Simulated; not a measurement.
# MgO (Periclase, Fm-3m): heat capacity C_V against temperature, fitted and tested on a withheld row

The database entry behind the starting cell differs from later determinations by our own check (about 0.1 % long), so it need not match the best structure at ambient conditions.

System: MgO (Periclase, Fm-3m), 1 Mg and 1 O in the cell. Cell as run: a = 2.941, b = 2.941, c = 2.941 Å, angles 60.0, 60.0, 60.0°, 2 atoms. From the study “MgO (Periclase, Fm-3m): from the cell to its phonons”.

Method: DFT LDA, scalar-relativistic, plane waves, PAW. Settings shared by all rows: cutoff 420 eV, 8×8×8 k-mesh, 4×4×4 q-mesh, fixed occupations. Without the field, the optical modes at Γ form one degenerate level at 408 cm⁻¹. With the macroscopic field of the longitudinal modes the top of the zone-centre spectrum lies at 715 cm⁻¹, against 408 cm⁻¹ without it. These are harmonic frequencies at zero temperature: anharmonic shifts, linewidths and thermal expansion are left out.

Harmonic thermodynamic functions per atom, from the density of states. Interpolated from a 4×4×4 q mesh.

The table, with one value held back:

```tsv
temperature (K)	heat capacity C_V (J/mol-atom/K)
0	0.00
50	0.41
100	3.83
200	13.15
300	18.29
400	20.82
500	22.17
600	?
700	23.47
800	23.80
900	24.03
1000	24.20
```

Fit the rows given and predict the heat capacity C_V at temperature = 600 K.

**Law.** At high temperature the harmonic heat capacity approaches 3R as C_V = 3R (1 − Θ²/20T²), a straight line in 1/T², with Θ the second-moment Debye temperature. Only rows above 0.85 × 3R are used. In symbols, C_V = c0 + c1 (10⁴/T²), with heat capacity C_V in J/mol-atom/K.

**Fit.** Least squares on 5 rows: the means are 0.0196758 for 10⁴/T² and 23.534 for the value; the sums about the means are Sxx = 5.7737e-4 and Sxy = -0.0389262. So c1 = Sxy/Sxx = -67.4205 and c0 = 23.534 − c1 × 0.0196758 = 24.8606.

```tsv
temperature (K)	10⁴/T²	computed	fit	computed − fit
500	0.04	22.17	22.164	0.006
700	0.020408	23.47	23.485	-0.015
800	0.015625	23.80	23.807	-0.007
900	0.012346	24.03	24.028	0.002
1000	0.01	24.20	24.186	0.014
```

The intercept, 24.86, stands against 3R = 24.94 J/(mol K). From the slope, Θ = √(−20 × 10⁴ c1 / c0) = 736 K. The 1/T⁴ term that the line leaves out flattens the slope, so this Θ is somewhat low.

**Prediction.** At temperature = 600 K, 10⁴/T² = 0.027778, so the law predicts 22.988 J/mol-atom/K. The computed value is 22.97 J/mol-atom/K, 0.018 below the prediction (0.1 % of it). The row lies between fitted rows, so this is an interpolation. The miss is 1.8 times the rms residual of the fit, 0.010.

Measured cost: 48 s on 4 threads of Arm Neoverse N1, shared host (DFPT phonons, LDA, MgO, 2 atoms, k-mesh 8×8×8, cutoff 420 eV, q-mesh 4×4×4).

[Logs are printed without paths, hosts, clocks, repeated set-up lines and the standing remarks that a program may print on its own settings, such as how far it seeks lower states.]

[Hosts, paths, dates, database ids (printed as entryN), source tags and the programs' standing remarks are cut or masked in the printed files.]
